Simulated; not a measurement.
# Charge state +1 of V_I in CaI2 (P-3m1), part 2 of 2

Wanted: the geometry of V_I at charge +1 in CaI2 (P-3m1), and the states that it brings. We take a cell of 54 host atoms with 1 I taken out.

Plane-wave PAW DFT, PBEsol and PBEsol with spin-orbit coupling; relaxation and single points of a defect supercell at fixed charge in a uniform background.

So far: Set-up; Geometry, PBEsol.

**3. Single point**

Level of this step: plane-wave PAW DFT, PBEsol; single point of a supercell at fixed charge in a uniform background; PAW set soft_1.

The energy is taken again at one point at (¼, ¼, ¼), on the same structure. This run also reports how far each state near the gap is spread.

The sampling is now one point at (¼, ¼, ¼).

qp1.semi/input.yaml

```yaml
crystal:
  checkpoint: "../qp1.relax.run"
  host: checkpoint
total_charge: 1
basis:
  ecutwfc: 420
  xc_grid: 2
hamiltonian:
  xc: pbesol
  pseudopotentials: { kind: paw, paw: { folder: soft_1 }, xc_functional: pbe }
kpoints:
  mp_grid: { grid: [1, 1, 1], shift: [0.25, 0.25, 0.25] }
scf:
  occupations: { method: fixed }
  max_iter: 60
output:
  forces: true
  charged_corrections:
    epsilon: [3.92, 3.92, 3.49]
    static_epsilon: [6.75, 6.75, 4.08]
    defect_position: [0.555556, 0.444444, 0.37644]
  eigenvalues: true
  eigenstates: { localisation: true }
  populations: true
checkpoint:
  read: "../qp1.relax.run"
  write: "../qp1.semi.run"
  compress: false
  write_wavefunctions: false
  write_every: 100000
```

On the command line:

```sh
$ dft run input.yaml --threads 5 --pin off --max-ram 65945MiB --backend cuda --events-out ev --progress --plain --runs-dir out
```

Numbers of over 12 decimals in the logs are rounded to 6 here.

Log:

```text
[...]
crystal.checkpoint: the structure is that of <dir>, a `relax` run, at its step 5: its result, under pbesol at a charge of 1 e; 53 atoms read, 0 with a starting moment; crystal.structure_sha256 for this input is
[...]
GPU FFT provider: cuFFT
GPU libraries: cuBLAS 13.8.2, cuFFT 12.4.0, cuSOLVER 12.3.4
Crystal: 53 atoms, lattice volume = 2182.153 Å³
Basis set: ecut = 420 eV, 42707 PW (Γ), exchange–correlation on 180×180×192 points (8 copies of the dense FFT grid, shifted against one another)
Bands: 465, of which v1, the nominal top of the filled ones, is band 387 counted from 1 (386 counted from 0)
Symmetry: 1 space group operations
[...]
k-points: 1
[...]
Stability of the state it starts from, as read at its close in the unpolarized treatment: not read negative (Ritz values of 1 − χ₀K, real part plus size of imaginary part, from 1.1 to 2.0, by its mixing steps under no symmetry)
[...]
GPU buffer pool allocated for 777600 grid points (all kernels)
[...]
iter 1 solved again at ethr=2.20e-6 eV; its pass at ethr=3.10e-3 eV (dr2=1.70e-2 eV) is discarded
[...]
SCF iter   6: F=-292512.224974 eV  HF=-292512.224974 eV  |F-HF|=2.12e-7  |Δ(HF+E_count)|=   8.01e-7  Δρ=1.50e-6  dr2=8.56e-8  ethr=1.29e-11  ⟨swp⟩=22.0  Hψ=3958  notcnv=0
SCF 1 converged in 6 iterations: F = -292512.224974 eV  dr2 = 8.56e-8
[...]
SCF converged after 6 iterations
Free energy (F): -292512.224974 eV
[...]
Internal energy: -292512.224974 eV  (E = F + TS)
E sigma→0 (E₀):  -292512.224974 eV
Fermi energy:    3.757630 eV
[...]
--- Forces (eV/Å), atoms counted from 1 ---
  atom   1  Ca     0.00024586    -0.00045879    -0.00490567
  atom   2  I     -0.00307648    -0.00022907     0.03158510
  [... 6 atoms left out ...]
  atom   9  I     -0.00199421    -0.00174123    -0.02557262
  [... 13 atoms left out ...]
  atom  23  I     -0.00231280    -0.01101396     0.02765532
  [... 3 atoms left out ...]
  atom  27  Ca     0.01448883     0.00156829    -0.01632551
  atom  28  I     -0.01658148     0.00949605     0.03670543
  [... 3 atoms left out ...]
  atom  32  I      0.00048690     0.00400388    -0.02509922
  [... 11 atoms left out ...]
  atom  44  I      0.00604467    -0.00178189    -0.02482924
  atom  45  Ca    -0.00820207     0.00603028    -0.00655410
  atom  46  I      0.00846913     0.00756218     0.02816447
  [... 3 atoms left out ...]
  atom  50  I      0.00080007     0.00838431    -0.01588897
  atom  51  Ca     0.00443104    -0.01374050    -0.01608701
  [... 2 atoms left out ...]
  max |Σ_I F_I| component: 1.46e-5 eV/Å
[...]
F Makov-Payne    = n/a  (the rows are of the electrons' constant alone; dft place-levels tells what screens the charge)
[...]
--- Band table (eV) ---
[...]
--- Löwdin populations: 53 sites ---
  site symbol       q [e]
     0     Ca      8.4788
     1      I     17.5992
  [... 6 atoms left out ...]
     8      I     17.5817
  [... 13 atoms left out ...]
    22      I     17.5861
  [... 3 atoms left out ...]
    26     Ca      8.4567
    27      I     17.5861
  [... 3 atoms left out ...]
    31      I     17.5817
  [... 11 atoms left out ...]
    43      I     17.5818
    44     Ca      8.4567
    45      I     17.5861
  [... 3 atoms left out ...]
    49      I     17.5826
    50     Ca      8.4566
  [... 2 atoms left out ...]
  spilling = 0.007450 (of n_electrons = 774.000000)
```

Wall time 4.5 s (1 × NVIDIA H100 80GB HBM3 with 5 threads of AMD EPYC 7R13 (Zen 3), shared host); peak memory 1.7 GiB; 12 s of CPU time.

The column dr2 measures how far the density is from self-consistency, as an energy; F and HF (Harris–Foulkes) agree once it is small.

Under PBEsol at one point at (¼, ¼, ¼) the largest force component on this structure is 0.04 eV/Å.

From eigenstates.tsv, first k-point; energies on the run's zero. The participation number counts the atoms that a state is spread over, of 53; bands count from 0.

```
spin  band  energy (eV)  occupation  participation  largest share on  share
both   381        3.577        2.00           21.6               I18   0.06
both   382        3.581        2.00           22.1               I31   0.06
both   383        3.646        2.00           21.8               I29   0.09
both   384        3.688        2.00           24.2               I31   0.07
both   385        3.740        2.00           24.1               I18   0.06
both   386        3.758        2.00           26.6               I41   0.06
both   387        7.308        0.00           10.2              Ca27   0.17
both   388        7.338        0.00           13.9              Ca45   0.13
both   389        7.363        0.00           17.4              Ca45   0.10
both   390        7.508        0.00            8.9               Ca4   0.23
both   391        7.710        0.00           14.6              Ca45   0.16
```

Under PBEsol at one point at (¼, ¼, ¼), the highest filled state is spread over 27 of 53 atoms, and the lowest empty one, 3.55 eV above it, is spread over 10 of 53 atoms.

Löwdin populations of the atoms near the centre, and their excess over far atoms of the same element, which can also hold differences between inequivalent host sites (the log counts sites from 0):

```
atom  distance from the centre (Å)  electrons  excess
Ca51                          3.41      8.457  -0.024
Ca45                          3.42      8.457  -0.023
Ca27                          3.42      8.457  -0.023
 I46                          4.21     17.586  -0.009
 I28                          4.21     17.586  -0.009
 I23                          4.21     17.586  -0.009
 I32                          4.39     17.582  -0.014
 I50                          4.39     17.583  -0.013
```

**4. Single point, PBEsol with spin-orbit coupling**

Spin–orbit coupling can split band edges and defect states; the structure is kept. This run also reports how far each state near the gap is spread.

qp1.soc/input.yaml

```yaml
crystal:
  checkpoint: "../qp1.relax.run"
  host: checkpoint
total_charge: 1
basis:
  ecutwfc: 420
  xc_grid: 2
hamiltonian:
  xc: pbesol
  pseudopotentials: { kind: paw_fr, paw: { folder: soft_1 }, xc_functional: pbe }
kpoints:
  mp_grid: { grid: [1, 1, 1], shift: [0.25, 0.25, 0.25] }
magnetization:
  noncollinear: true
  spin_orbit: true
scf:
  occupations: { method: fixed }
  max_iter: 60
output:
  forces: true
  charged_corrections:
    epsilon: [3.92, 3.92, 3.49]
    static_epsilon: [6.75, 6.75, 4.08]
    defect_position: [0.555556, 0.444444, 0.37644]
  eigenvalues: true
  eigenstates: { localisation: true }
  populations: true
checkpoint:
  write: "../qp1.soc.run"
  compress: false
  write_wavefunctions: false
  write_every: 100000
```

Log:

```text
[...]
non-collinear run that drives no moment, with spin-orbit: no starting moment large enough to seed its density (crystal.atoms[].spin), no starting occupations that ask for one, no magnetisation constraint and no magnetic field, so the semilocal B_xc is pinned [...]
[...]
GPU FFT provider: cuFFT
GPU libraries: cuBLAS 13.8.2, cuFFT 12.4.0, cuSOLVER 12.3.4
Crystal: 53 atoms, lattice volume = 2182.153 Å³
Basis set: ecut = 420 eV, 42707 PW (Γ), exchange–correlation on 180×180×192 points (8 copies of the dense FFT grid, shifted against one another)
Bands: 930, of which v1, the nominal top of the filled ones, is band 774 counted from 1 (773 counted from 0)
Symmetry: 1 space group operations + 1 with time reversal
k-points: 1
Projection manifold: j_resolved (fully-relativistic pseudo-atomic orbitals)
[...]
[... 11 atoms left out ...]
  atom  44  I      0.00588158    -0.00103557    -0.03301750
  atom  45  Ca    -0.01008788     0.00711515    -0.00874108
  atom  46  I      0.00851955     0.00758710     0.03535527
  [... 3 atoms left out ...]
  atom  50  I      0.00126551     0.00798188    -0.02406635
  atom  51  Ca     0.00446265    -0.01598352    -0.01835486
  [... 2 atoms left out ...]
  max |Σ_I F_I| component: 7.93e-5 eV/Å
[...]
--- Band table (eV) ---
[...]
--- Löwdin populations: 53 sites ---
  site symbol       q [e]
     0     Ca      8.4798
     1      I     17.5974
  [... 6 atoms left out ...]
     8      I     17.5798
  [... 13 atoms left out ...]
    22      I     17.5843
  [... 3 atoms left out ...]
    26     Ca      8.4580
    27      I     17.5844
  [... 3 atoms left out ...]
    31      I     17.5798
  [... 11 atoms left out ...]
    43      I     17.5799
    44     Ca      8.4581
    45      I     17.5843
  [... 3 atoms left out ...]
    49      I     17.5807
    50     Ca      8.4580
  [... 2 atoms left out ...]
  spilling = 0.007506 (of n_electrons = 774.000000)
[key lines of the parts left out:]
SCF converged after 12 iterations
Magnetization: |M| = 0.0000 μB,  M = (+0.0000, +0.0000, +0.0000) μB
Free energy (F): -292616.644911 eV
Fermi energy:    4.062825 eV
```

The job ended after 18 s (1 × NVIDIA H100 80GB HBM3 with 5 threads; peak memory 6.8 GiB).

Under PBEsol with spin-orbit coupling at one point at (¼, ¼, ¼) the largest force component on this structure is 0.04 eV/Å.

Under PBEsol with spin-orbit coupling at one point at (¼, ¼, ¼), the highest filled state is spread over 26 of 53 atoms, and the lowest empty one, 3.24 eV above it, is spread over 10 of 53 atoms.

From the caveats of place-levels on the PBEsol with spin-orbit coupling run of this state at one point at (¼, ¼, ¼), each cut to its opening words:

- charge +1: how wide its charge is, is not read beside other atoms or cores, and a band state would take no correction
- charge +1: its alignment with the host at atomic sites is doubtful: the mean over the far sites moves by -0.1109 eV from their farther parts to their nearer, more than [...]
- charge +1: its displacements don't fall off away from the defect: farther atoms stand 0.012 Å off the host's places

**5. Outcome**

```json
{
 "charge": "+1",
 "energy gained in the first finished relaxation of this state as set up": "0.76 eV, from the randomly displaced start",
 "largest displacement from the ideal sites (PBEsol)": "0.32 Å",
 "atoms nearest to the centre (PBEsol)": "Ca 3.41, Ca 3.42, Ca 3.42, I 4.21, I 4.21, I 4.21 Å",
 "correction by place-levels, image charge and alignment (PBEsol with spin-orbit coupling)": "0.07 eV",
 "highest filled state at the first k-point (PBEsol, one point at (¼, ¼, ¼))": "spread over 27 of 53 atoms",
 "lowest empty state at the first k-point (PBEsol, one point at (¼, ¼, ¼))": "3.55 eV above it, spread over 10 of 53 atoms",
 "highest filled state at the first k-point (PBEsol with spin-orbit coupling, one point at (¼, ¼, ¼))": "spread over 26 of 53 atoms",
 "lowest empty state at the first k-point (PBEsol with spin-orbit coupling, one point at (¼, ¼, ¼))": "3.24 eV above it, spread over 10 of 53 atoms"
}
```

**Reading.** At charge +1 the cell relaxes by 0.76 eV from its start (a figure that depends in part on that start) in its first finished relaxation; after the last one (PBEsol) atoms stand up to 0.32 Å from the ideal sites; at the first k-point (PBEsol, one point at (¼, ¼, ¼)) the highest filled state is spread over 27 of 53 atoms and the lowest empty one lies 3.55 eV above it. place-levels (PBEsol with spin-orbit coupling) holds charge +1 at 0 μB, and puts (+1/0) at 2.28 eV above the valence top, with a gap of 3.20 eV. The energy fell by 0.757 eV from the randomly displaced start; against the sites as typed, Ca45 ends farthest off, by 0.32 Å. What this leaves open (PBEsol results): one k-point off the zone centre stands for the whole zone; PBEsol makes the gap too small and tends to spread out bound carriers; spin–orbit coupling, which can matter with heavy atoms, is left out.

[Logs are printed without paths, hosts, clocks, repeated set-up lines and the standing remarks that a program may print on its own settings, such as how far it seeks lower states.]

[Hosts, paths, dates, database ids (printed as entryN), source tags and the programs' standing remarks are cut or masked in the printed files.]

[A defect's name tells the site on which it was built; relaxed atoms can leave that site.]

[For some hosts the program warned that the k-mesh of the response run may be too coarse for force constants and the static dielectric constant; such warnings are not shown here.]
